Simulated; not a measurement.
# SiC (F-43m): C_Si, q = +1, part 2 of 2

Aim: the structure, spin and electronic states of C_Si in SiC (F-43m) with charge +1. The model is a cell of 54 host atoms with 1 Si taken out and 1 C put in.

Plane-wave PAW DFT, r2SCAN and PBEsol; relaxation and single points of a defect supercell at fixed charge in a uniform background.

So far. Step 2 (Relaxing the atoms, r2SCAN): Among the atoms that came to bonding distance: C18–C35 1.70 Å (from 1.89); C30–C35 1.70 Å (from 1.89); C34–C35 1.71 Å (from 1.89).

## (3) Single point

Level of this step: plane-wave PAW DFT, r2SCAN; single point of a charged defect supercell on the structure relaxed with r2SCAN; PAW set soft_1.

This run also reports how far each state near the gap is spread, and the spin density at the nuclei.

File qp1_M1.point/input.yaml:

```yaml
crystal:
  checkpoint: "../qp1_M1.relax.run"
  host: checkpoint
total_charge: 1
basis:
  ecutwfc: 500
  xc_grid: 2
hamiltonian:
  xc: r2scan
  pseudopotentials: { kind: paw, paw: { folder: soft_1 } }
kpoints:
  mp_grid: { grid: [2, 2, 2], shift: [0.5, 0.5, 0.5] }
magnetization:
  spin_polarized: true
  initial_magnetization: 1
  spin_locking: { lock_magnetization: hard }
scf:
  occupations: { method: fixed }
  max_iter: 80
output:
  forces: true
  eigenvalues: true
  charged_corrections:
    epsilon: 7.06
    static_epsilon: 10.43
    defect_position: [0.333333, 0.666667, 0.666667]
  eigenstates: { localisation: true }
  populations: true
  efg: {}
  band_densities: [{ bands: [v1, v1] }, { bands: [c1, c1] }]
  write_density: true
  write_potential: true
  volumetric_format: npy
checkpoint:
  read: "../qp1_M1.relax.run"
  write: "../qp1_M1.point.run"
  compress: false
  write_wavefunctions: false
  write_every: 100000
```

The run is started by

```sh
> dft run input.yaml --threads 4 --pin off --max-ram 7536MiB --backend cpu --events-out ev --progress --plain --runs-dir out
```

Numbers of over 12 decimals in the logs are rounded to 6 here.

The program printed:

```text
[...]
crystal.checkpoint: the structure is that of <dir>, a `relax` run, at its step 9: its result, under r2scan at a charge of 1 e; 54 atoms read, 0 with a starting moment; crystal.structure_sha256 for this input is
[...]
Crystal: 54 atoms, lattice volume = 558.142 Å³
Basis set: ecut = 500 eV, 14163 PW (Γ), exchange–correlation on 144×144×144 points (8 copies of the dense FFT grid, shifted against one another)
Bands: 162, of which v1, the nominal top of the filled ones, is band 108 counted from 1 (107 counted from 0)
Symmetry: 1 space group operations
[...]
k-points: 4 of 8 (time reversal used)
[...]
Stability of the state it starts from, as read at its close in the collinear treatment: not read, because the mixer in use, unlike msr1, does not test its closes by its own steps (another_mixer); its run was given moments
Starting moments: Σ|m| = 1 μB on 54 of 54 sites; this step starts from the density that it was given
[...]
SCF iter   1: F=—  HF=-23683.517452 eV  |F-HF|=—  |Δ(HF+E_count)|=         —  Δρ=1.24e-6 (↑1.24e-6 ↓1.06e-6)  dr2=1.69e-8  dr2_τ=3.74e-11  dr2_m=5.30e-11  M=1.000 μB ∫|m|=1.164 μB  β_m=1.20  ethr=2.50e-11  ⟨swp⟩=3.0  Hψ=3042  notcnv=0
[...]
SCF iter   2: F=-23683.517452 eV  HF=-23683.517452 eV  |F-HF|=9.75e-10  |Δ(HF+E_count)|=  1.09e-11  Δρ=8.51e-7 (↑8.51e-7 ↓7.33e-7)  dr2=7.95e-9  dr2_τ=1.74e-11  dr2_m=2.24e-11  M=1.000 μB ∫|m|=1.164 μB  ethr=7.85e-12  ⟨swp⟩=6.5  Hψ=5788  notcnv=0
SCF 1 converged in 2 iterations: F = -23683.517452 eV  dr2 = 7.95e-9
[...]
this state was not tested for a lower state beside it, because the mixer in use, unlike msr1, does not test its closes by its own steps (another_mixer; see scf.mixing.algorithm and scf.lower_state_search)
SCF converged after 2 iterations
Magnetization: 1.0000 μB (108.0000 up, 107.0000 down)
Absolute magnetization: 1.1679 μB (∫|ρ↑−ρ↓|, with the PAW one-centre terms)
[...]
Per-site moments (μB) at R_I (Å): [(0.00103109, 0.775824), (0.020712, 0.775824), (0.000964961, 0.776270), [... 51 left out ...]
Free energy (F): -23683.517452 eV
[...]
Internal energy: -23683.517452 eV  (E = F + TS)
E sigma→0 (E₀):  -23683.517452 eV
Fermi energy:    9.212051 (↑ 9.140566, ↓ 9.212051) eV
[...]
--- Forces (eV/Å), atoms counted from 1 ---
  atom   1  Si    -0.00003565     0.00012550    -0.00004638
  atom   2  C      0.00017549    -0.00013378     0.00005258
  [... 2 atoms left out ...]
  atom   5  Si    -0.00012511     0.00021453    -0.00001971
  [... 11 atoms left out ...]
  atom  17  Si     0.00001172     0.00020410     0.00002768
  atom  18  C      0.00026516    -0.00024504    -0.00006500
  [... 2 atoms left out ...]
  atom  21  Si     0.00003686     0.00012590     0.00002640
  [... 1 atom left out ...]
  atom  23  Si    -0.00025503     0.00023135    -0.00013645
  [... 6 atoms left out ...]
  atom  30  C      0.00039660    -0.00021959     0.00013279
  atom  31  Si    -0.00022502     0.00001389     0.00002570
  [... 2 atoms left out ...]
  atom  34  C      0.00046173     0.00008237    -0.00019745
  atom  35  C     -0.00049135     0.00009111    -0.00001155
  atom  36  C      0.00057776     0.00005529     0.00024711
  [... 18 atoms left out ...]
  max |Σ_I F_I| component: 4.13e-3 eV/Å
--- PAW observables at the nuclei: V_zz in 10²¹ V/m², potentials from the cell's mean, atoms counted from 1 ---
  [... 8 lines on atoms farther from the defect left out ...]
  atom   5  Si V_zz =    -0.790118   η = 0.9943   by run symmetry: allowed
            electrostatic potential = -1361.185003 V   contact ρ = 12851.000630 e/Å³   contact ρ_s (e/Å³): all electrons -0.086257, valence -0.082532
  [... 22 lines on atoms farther from the defect left out ...]
  atom  17  Si V_zz =    +0.834476   η = 0.4039   by run symmetry: allowed
[...]
atom  18  C  V_zz =    +2.303662   η = 0.1872   by run symmetry: allowed
[...]
atom  21  Si V_zz =    -0.814294   η = 0.9471   by run symmetry: allowed
[...]
atom  23  Si V_zz =    +0.711925   η = 0.8519   by run symmetry: allowed
[...]
atom  30  C  V_zz =    +2.325861   η = 0.1753   by run symmetry: allowed
[...]
atom  31  Si V_zz =    -0.753137   η = 0.9552   by run symmetry: allowed
[...]
atom  34  C  V_zz =    +2.476327   η = 0.0920   by run symmetry: allowed
[...]
atom  35  C  V_zz =    -0.160556   η = 0.8582   by run symmetry: allowed
[...]
atom  36  C  V_zz =    +2.059315   η = 0.1262   by run symmetry: allowed
[...]
--- Charged-cell corrections in eV (Makov–Payne, q = +1.000 e, ε = 7.060 of the electrons, 10.430 with the ions) ---
[...]
E_corr1          = +0.357746  (monopole, q²α_M/2εL)
  F Makov-Payne    = n/a  (the rows are of the electrons' constant alone; dft place-levels tells what screens the charge)
[...]
--- Band table (eV; the first three rows and the last of 8) ---
[...]
[... further k-points left out ...]
--- Löwdin populations: 54 sites ---
  site symbol       q [e]    m [muB]
     0     Si      2.9334    -0.0043
     1      C      4.9512     0.0331
  [... 2 atoms left out ...]
     4     Si      2.9625    -0.0048
  [... 11 atoms left out ...]
    16     Si      2.9632    -0.0052
    17      C      4.6669     0.0474
  [... 2 atoms left out ...]
    20     Si      2.9620    -0.0048
  [... 1 atom left out ...]
    22     Si      2.9637    -0.0053
  [... 6 atoms left out ...]
    29      C      4.6674     0.0469
    30     Si      2.9635    -0.0052
  [... 2 atoms left out ...]
    33      C      4.6709     0.0436
    34      C      3.8862    -0.0041
    35      C      4.6590     0.0594
  [... 18 atoms left out ...]
  spilling = 0.009622 (of n_electrons = 215.000000)
--- Band densities, each state counted as filled ---
  window                                       electrons  max residual (eV)  cut levels
  bands: [v1, v1]                    1.000000 + 1.000000             1.3e-5           1
  bands: [c1, c1]                    1.000000 + 1.000000             1.2e-5           0
```

The job ended after 67 s (4 threads of Intel Xeon Platinum 8259CL at 2.50GHz (Skylake/Cascade Lake), shared host; peak memory 2.8 GiB).

From eigenstates.tsv, first k-point; energies on the run's zero. The participation number counts the atoms that a state is spread over, of 54; bands count from 0.

```csv
spin,band,energy (eV),occupation,participation,largest share on,share
down,101,8.451,1.00,34.1,C40,0.08
down,102,8.478,1.00,37.2,C18,0.05
down,103,8.506,1.00,40.8,C18,0.04
down,104,8.667,1.00,39.6,C36,0.05
down,105,8.697,1.00,39.6,C36,0.05
down,106,9.212,1.00,40.1,C36,0.04
down,107,9.248,0.00,39.9,C36,0.04
down,108,12.068,0.00,49.1,C35,0.03
down,109,12.128,0.00,49.8,Si33,0.03
down,110,12.129,0.00,49.7,Si25,0.03
down,111,12.376,0.00,36.3,C35,0.08
up,102,8.395,1.00,37.2,C34,0.04
up,103,8.482,1.00,40.9,C18,0.04
up,104,8.599,1.00,39.8,C36,0.05
up,105,8.600,1.00,39.8,C36,0.05
up,106,9.140,1.00,40.3,C36,0.04
up,107,9.141,1.00,40.2,C36,0.04
up,108,12.060,0.00,49.0,C35,0.03
up,109,12.119,0.00,49.8,Si33,0.03
up,110,12.123,0.00,49.7,Si25,0.03
up,111,12.364,0.00,36.2,C35,0.08
up,112,12.890,0.00,51.0,Si41,0.03
```

Valence electrons by atom (Löwdin), nearest atoms first, with the excess over far atoms of the same element, which can also hold differences between inequivalent host sites (the log counts sites from 0):

```csv
atom,distance from the centre (Å),electrons,excess
C35,0.01,3.886,-1.057
C36,1.69,4.659,-0.284
C18,1.70,4.667,-0.276
C30,1.70,4.667,-0.275
C34,1.70,4.671,-0.272
Si23,3.04,2.964,0.027
Si5,3.04,2.962,0.026
Si17,3.05,2.963,0.027
```

The atoms' spheres hold 0.70 of the 1 μB, none over 0.04 μB.

Isotropic hyperfine couplings from the contact spin densities (Fermi contact term with core polarisation, no dipolar part), the largest:

```csv
atom,isotope,distance from the centre (Å),contact spin density (e/Å³),A (MHz)
Si31,29Si,3.05,-0.0965,12.7
Si23,29Si,3.04,-0.0922,12.1
Si53,29Si,3.05,-0.0916,12.1
Si13,29Si,3.05,-0.0880,11.6
Si25,29Si,3.05,-0.0876,11.5
Si9,29Si,5.33,-0.0867,11.4
Si5,29Si,3.04,-0.0863,11.4
Si47,29Si,3.05,-0.0856,11.3
Si17,29Si,3.05,-0.0832,11.0
Si29,29Si,3.05,-0.0831,10.9
```

Spin density in the ac plane at fractional y = 0.667, through the centre, with atoms of Si and C within 0.45 Å of it.

Values in units of 1e-2 e/Å³, 13 rows by 16 columns, each cell a mean:
```
 0.1  0.0  0.0  0.0 -0.1  0.1  0.1  0.0  0.0  0.0  0.0  0.1  0.0  0.0  0.0  0.0
 0.5  0.9  0.3  0.0  0.1  0.6  0.9  0.3  0.0  0.0  0.1  0.5  0.4  0.0  0.0  0.0
 0.2  1.3  1.3  0.2  0.0  0.3  1.6  1.2  0.2  0.0  0.0  0.4  0.8  0.4  0.0  0.0
 0.0  0.1  0.7  0.5  0.2 -0.1  0.1  0.9  0.7  0.2  0.0  0.0  0.2  0.6  0.3  0.0
 0.0 -0.1  0.0  0.1 -0.1 -0.1 -0.1  0.0  0.2  0.1  0.0  0.0  0.0  0.1  0.1  0.0
 0.4  0.3  0.0  0.0  0.0  0.4  0.7  0.2  0.0  0.0  0.1  0.5  0.2  0.0  0.0  0.0
 0.4  1.0  0.4  0.0  0.0  0.3  1.2  1.1  0.3  0.0  0.1  0.7  0.8  0.2  0.0  0.0
 0.0  0.3  0.7  0.4  0.0  0.0  0.1  0.8  0.7  0.2  0.0  0.0  0.4  0.6  0.3  0.0
 0.0  0.0  0.1  0.2  0.1  0.0 -0.1  0.0  0.2  0.1  0.0  0.0  0.0  0.2  0.2  0.0
 0.3  0.2  0.0  0.0  0.0  0.1  0.2  0.0  0.0  0.0  0.1  0.2  0.0  0.0  0.0  0.0
 0.6  0.9  0.3  0.0  0.0  0.3  0.8  0.4  0.0  0.0  0.1  0.6  0.6  0.1  0.0  0.1
 0.1  0.5  0.6  0.2  0.0  0.0  0.4  0.7  0.3  0.0  0.0  0.2  0.7  0.5  0.1  0.0
 0.0  0.0  0.3  0.4  0.1  0.0  0.0  0.1  0.3  0.2  0.0  0.0  0.0  0.3  0.2  0.0
```
Columns run along a (9.2 Å), rows up along c (9.2 Å). Atoms in or near the plane, at fractional coordinates: Si at (0.00, 0.00), Si at (0.00, 0.33), Si at (0.01, 0.67), Si at (0.33, 0.00), Si at (0.33, 0.34), C at (0.33, 0.67), Si at (0.67, 0.00), Si at (0.66, 0.34), Si at (0.66, 0.67).

Valence density in the ac plane at fractional y = 0.667, through the centre, with atoms of Si and C within 0.45 Å of it. It is the smooth field of the valence electrons, not physical close to the nuclei.

Values in e/Å³, 13 rows by 16 columns, each cell a mean:
```
0.3 0.3 0.2 0.2 0.3 0.3 0.3 0.3 0.2 0.2 0.3 0.3 0.3 0.2 0.2 0.2
0.5 0.6 0.3 0.1 0.2 0.4 0.6 0.4 0.1 0.1 0.3 0.6 0.5 0.2 0.1 0.2
0.4 0.9 0.8 0.4 0.3 0.5 0.9 0.8 0.4 0.2 0.3 0.7 0.9 0.6 0.3 0.2
0.4 0.7 0.9 0.8 1.1 1.2 1.0 0.9 0.7 0.4 0.3 0.5 0.7 0.7 0.6 0.3
0.2 0.3 0.3 0.3 0.8 1.4 1.1 0.4 0.3 0.3 0.2 0.2 0.3 0.3 0.3 0.3
0.5 0.5 0.2 0.1 0.2 0.6 0.9 0.4 0.1 0.1 0.3 0.5 0.4 0.2 0.1 0.2
0.5 0.8 0.6 0.3 0.2 0.4 0.9 0.8 0.4 0.2 0.3 0.7 0.8 0.4 0.2 0.2
0.5 0.8 0.9 0.6 0.3 0.4 0.8 0.9 0.7 0.4 0.3 0.6 0.9 0.8 0.5 0.3
0.2 0.4 0.4 0.4 0.3 0.2 0.3 0.4 0.3 0.3 0.2 0.3 0.4 0.4 0.4 0.2
0.4 0.4 0.2 0.1 0.2 0.4 0.4 0.3 0.1 0.2 0.3 0.4 0.3 0.2 0.1 0.3
0.5 0.7 0.4 0.2 0.1 0.4 0.7 0.5 0.2 0.1 0.3 0.6 0.7 0.3 0.1 0.2
0.5 0.9 0.9 0.5 0.3 0.4 0.8 0.9 0.6 0.3 0.3 0.7 0.9 0.7 0.4 0.3
0.3 0.6 0.6 0.6 0.3 0.2 0.5 0.6 0.6 0.5 0.2 0.4 0.6 0.6 0.5 0.3
```
Columns run along a (9.2 Å), rows up along c (9.2 Å). Atoms in or near the plane, at fractional coordinates: Si at (0.00, 0.00), Si at (0.00, 0.33), Si at (0.01, 0.67), Si at (0.33, 0.00), Si at (0.33, 0.34), C at (0.33, 0.67), Si at (0.67, 0.00), Si at (0.66, 0.34), Si at (0.66, 0.67).

Electrostatic potential energy in the ac plane at fractional y = 0.667, through the centre, with atoms of Si and C within 0.45 Å of it. With pseudopotentials it is smooth inside the atoms' cores, unlike the true potential.

Values in eV, 13 rows by 16 columns, each cell a mean:
```
-17 -19   6   9  -7 -16 -22   2  10   2 -16 -21  -8   9   7 -13
  2   0   8  11  10   4  -1   6  10  10   7   0   4  10  11   9
  7  -1  -4   9   9   8  -4  -1   8   3   5   5  -3   6   6   2
-15  -1  -4   4 -14 -17  -3  -3   4 -17 -19 -10   2   5  -4 -22
-11 -17   7  10  -5 -25 -16   8  10  -7 -14 -19  -4  10   4 -18
 -8  -7   7  11  11   4   1   9  11  10  -1 -10   0  10  11   5
  8   1   6   9   7   8  -5  -2   9   8   8   5   1   9   9   8
 -8   0   0   1 -18 -14  -1  -1   4 -13 -17  -4  -2   3  -4 -18
-11 -11   8   5 -18  -8 -18   5   8 -12 -11 -18  -1   9  -2 -18
-17 -13   7  11   3 -13 -16   2  10   7  -9 -17  -4  10  10  -4
  7   3   8  11  10   9   4   7  10  10  10   6   5  10  11  10
  1  -2   0   4  -6  -1   1  -4   5  -4  -6   2  -4   4   2  -7
-14  -5   6   2 -21 -13 -11   5   6 -16 -14 -16   2   7  -4 -21
```
Columns run along a (9.2 Å; values clipped at the 3rd and 97th percentile), rows up along c (9.2 Å). Atoms in or near the plane, at fractional coordinates: Si at (0.00, 0.00), Si at (0.00, 0.33), Si at (0.01, 0.67), Si at (0.33, 0.00), Si at (0.33, 0.34), C at (0.33, 0.67), Si at (0.67, 0.00), Si at (0.66, 0.34), Si at (0.66, 0.67).

## (4) Single point on the relaxed structure, PBEsol

PBEsol on the same structure is run to see how far the result rests on the functional, though not on the errors that semilocal functionals share.

File qp1_M1.pbesol/input.yaml:

```yaml
crystal:
  checkpoint: "../qp1_M1.relax.run"
  host: checkpoint
total_charge: 1
basis:
  ecutwfc: 420
  xc_grid: 2
hamiltonian:
  xc: pbesol
  pseudopotentials: { kind: paw, paw: { folder: soft_1 }, xc_functional: pbe }
kpoints:
  mp_grid: { grid: [2, 2, 2], shift: [0.5, 0.5, 0.5] }
magnetization:
  spin_polarized: true
  initial_magnetization: 1
  spin_locking: { lock_magnetization: hard }
scf:
  occupations: { method: fermi_dirac, width: 0.01 }
  max_iter: 80
output:
  forces: true
  eigenvalues: true
  charged_corrections:
    epsilon: 7.06
    static_epsilon: 10.43
    defect_position: [0.333333, 0.666667, 0.666667]
checkpoint:
  write: "../qp1_M1.pbesol.run"
  compress: false
  write_wavefunctions: false
  write_every: 100000
```

The program printed:

```text
[...]
Crystal: 54 atoms, lattice volume = 558.142 Å³
Basis set: ecut = 420 eV, 10969 PW (Γ), exchange–correlation on 128×128×128 points (8 copies of the dense FFT grid, shifted against one another)
Bands: 162, of which v1, the nominal top of the filled ones, is band 108 counted from 1 (107 counted from 0)
Symmetry: 1 space group operations
[...]
k-points: 4 of 8 (time reversal used)
[...]
Starting moments: Σ|m| = 1 μB on 54 of 54 sites
[...]
SCF iter   1: F=—  HF=-23130.609640 eV  |F-HF|=—  |Δ(HF+E_count)|=         —  Δρ=7.21e-2 (↑7.21e-2 ↓7.07e-2)  dr2=1.41e2  dr2_m=1.54e-2  M=1.000 μB ∫|m|=1.002 μB  β_m=0.30  ethr=3.10e-3  ⟨swp⟩=6.0  Hψ=5978  notcnv=0  defer=244
[...]
spin=Collinear: Kerker preconditioning applied to the charge; magnetization (m = ρ↑ − ρ↓) channel mixes plain (no charge-response kernel on spin).
[...]
atom   2  C      0.01339288     0.00764873    -0.01538184
  [... 2 atoms left out ...]
  atom   5  Si    -0.02421787    -0.00965638    -0.05858816
  [... 11 atoms left out ...]
  atom  17  Si     0.05763895    -0.01060730     0.01402953
  atom  18  C     -0.17521678     0.21879880     0.17631867
  [... 2 atoms left out ...]
  atom  21  Si    -0.08596464    -0.00626533     0.01343676
  [... 1 atom left out ...]
  atom  23  Si    -0.02221727     0.06839981     0.02288949
  [... 6 atoms left out ...]
  atom  30  C      0.22644934    -0.18172318     0.17689176
  atom  31  Si    -0.02595399    -0.01928738     0.09594035
  [... 2 atoms left out ...]
  atom  34  C      0.22854505     0.22157758    -0.21863700
  atom  35  C     -0.04001144    -0.02847888     0.04403100
  atom  36  C     -0.17580601    -0.18358002    -0.23036964
  [... 18 atoms left out ...]
  max |Σ_I F_I| component: 1.09e-5 eV/Å
[...]
E_corr1          = +0.357746  (monopole, q²α_M/2εL)
[...]
--- Band table (eV; the first three rows and the last of 8) ---
[...]
[... further k-points left out ...]
[key lines of the parts left out:]
SCF converged after 11 iterations
Magnetization: 1.0000 μB (108.0000 up, 107.0000 down)
Free energy (F): -23085.826583 eV
Fermi energy:    9.170061 (↑ 10.136732, ↓ 9.127681) eV
```

It took 58 s on 4 threads; peak memory 2.1 GiB; 3.6 min of CPU time.

In the SCF lines HF is the Harris–Foulkes energy and dr2 the Hartree energy of the density residual, in eV; the loop may stop once dr2 is under the threshold and the program's other checks hold. Hψ counts applications of the Hamiltonian.

Under PBEsol at a 2×2×2 shifted mesh the largest force component on this structure is 0.23 eV/Å, so it isn't at rest in these settings.

The atoms' spheres hold 0.67 of the 1 μB, none over 0.03 μB.

From the caveats of place-levels on the r2SCAN run of this state at a 2×2×2 shifted mesh, each cut to its opening words:

- charge +1 (1 μB): it parts from the run at its places by a charge that spreads by about 3 Å along one vector (1.3 Å or more is wide), by its potential at epsilon 7.06, taken for [...]
- charge +1 (1 μB): a band-filling correction moves a carrier to the host's band edge, which changes its energy by -0.189 eV
- charge +1 (1 μB): its alignment with the host at atomic sites is doubtful: the mean over the far sites moves by -0.1370 eV from their farther parts to their nearer, more than [...]
- charge +1 (1 μB): filled levels lie above empty ones at the fixed electron count
- charge +1 (1 μB): flagged: stability check not made

## (5) What came out

```json
{
  "charge": "+1",
  "total moment": "1.00 μB, locked in the input",
  "energy gained in the first finished relaxation of this state as set up": "2.84 eV, from the randomly displaced start",
  "largest displacement from the ideal sites (r2SCAN)": "0.20 Å",
  "neighbours of C35 (r2SCAN)": "C 1.68, C 1.70, C 1.70, C 1.71, Si 3.04, Si 3.04, Si 3.04, Si 3.05, Si 3.05, Si 3.05, Si 3.05, Si 3.05, Si 3.05, Si 3.05 Å",
  "move of C35 off its site": "0.01 Å",
  "states at the filling edge": "highest filled above lowest empty"
}
```

**Reading.** At charge +1 the cell relaxes by 2.84 eV from its start (a figure that depends in part on that start) in its first finished relaxation; after the last one (r2SCAN) atoms stand up to 0.20 Å from the ideal sites. place-levels (r2SCAN) holds charge +1 at 1 μB, and puts (+2/+1) at 0.00 eV (with band filling) (no change of the lowest state) and (+1/0) at -0.02 eV (with band filling) (no change of the lowest state) above the valence top, with a gap of 1.71 eV. The energy fell by 2.837 eV from the randomly displaced start; against the sites as typed, C36 ends farthest off, by 0.20 Å, once the mean shift is taken out. Against a neutral run at the same places, place-levels reads the difference in charge as wide (2.96 Å where it is widest against the cell, wide from 1.31 Å); the carrier so read can be that of either run. Under r2SCAN at a 2×2×2 shifted mesh, the highest filled level lies above the lowest empty one, over k-points or spin channels, which fixed occupations don't describe. Under r2SCAN at a 2×2×2 shifted mesh, the place-levels run that reads this state adds a band-filling term of -0.19 eV, which it does where it finds carriers beyond a band edge of the host. Under r2SCAN the spin or a carrier reads as spread out; as far as it is, those hyperfine couplings shrink as the cell grows and aren't those of a centre alone. Under PBEsol at a 2×2×2 shifted mesh, the place-levels run that reads this state adds a band-filling term of -0.18 eV, which it does where it finds carriers beyond a band edge of the host. What this leaves open: r2SCAN makes the gap too small and tends to spread out bound carriers.

[Logs are printed without paths, hosts, clocks, repeated set-up lines and the standing remarks that a program may print on its own settings, such as how far it seeks lower states.]

[Hosts, paths, dates, database ids (printed as entryN), source tags and the programs' standing remarks are cut or masked in the printed files.]

[A defect's name tells the site on which it was built; relaxed atoms can leave that site.]

[For some hosts the program warned that the k-mesh of the response run may be too coarse for force constants and the static dielectric constant; such warnings are not shown here.]
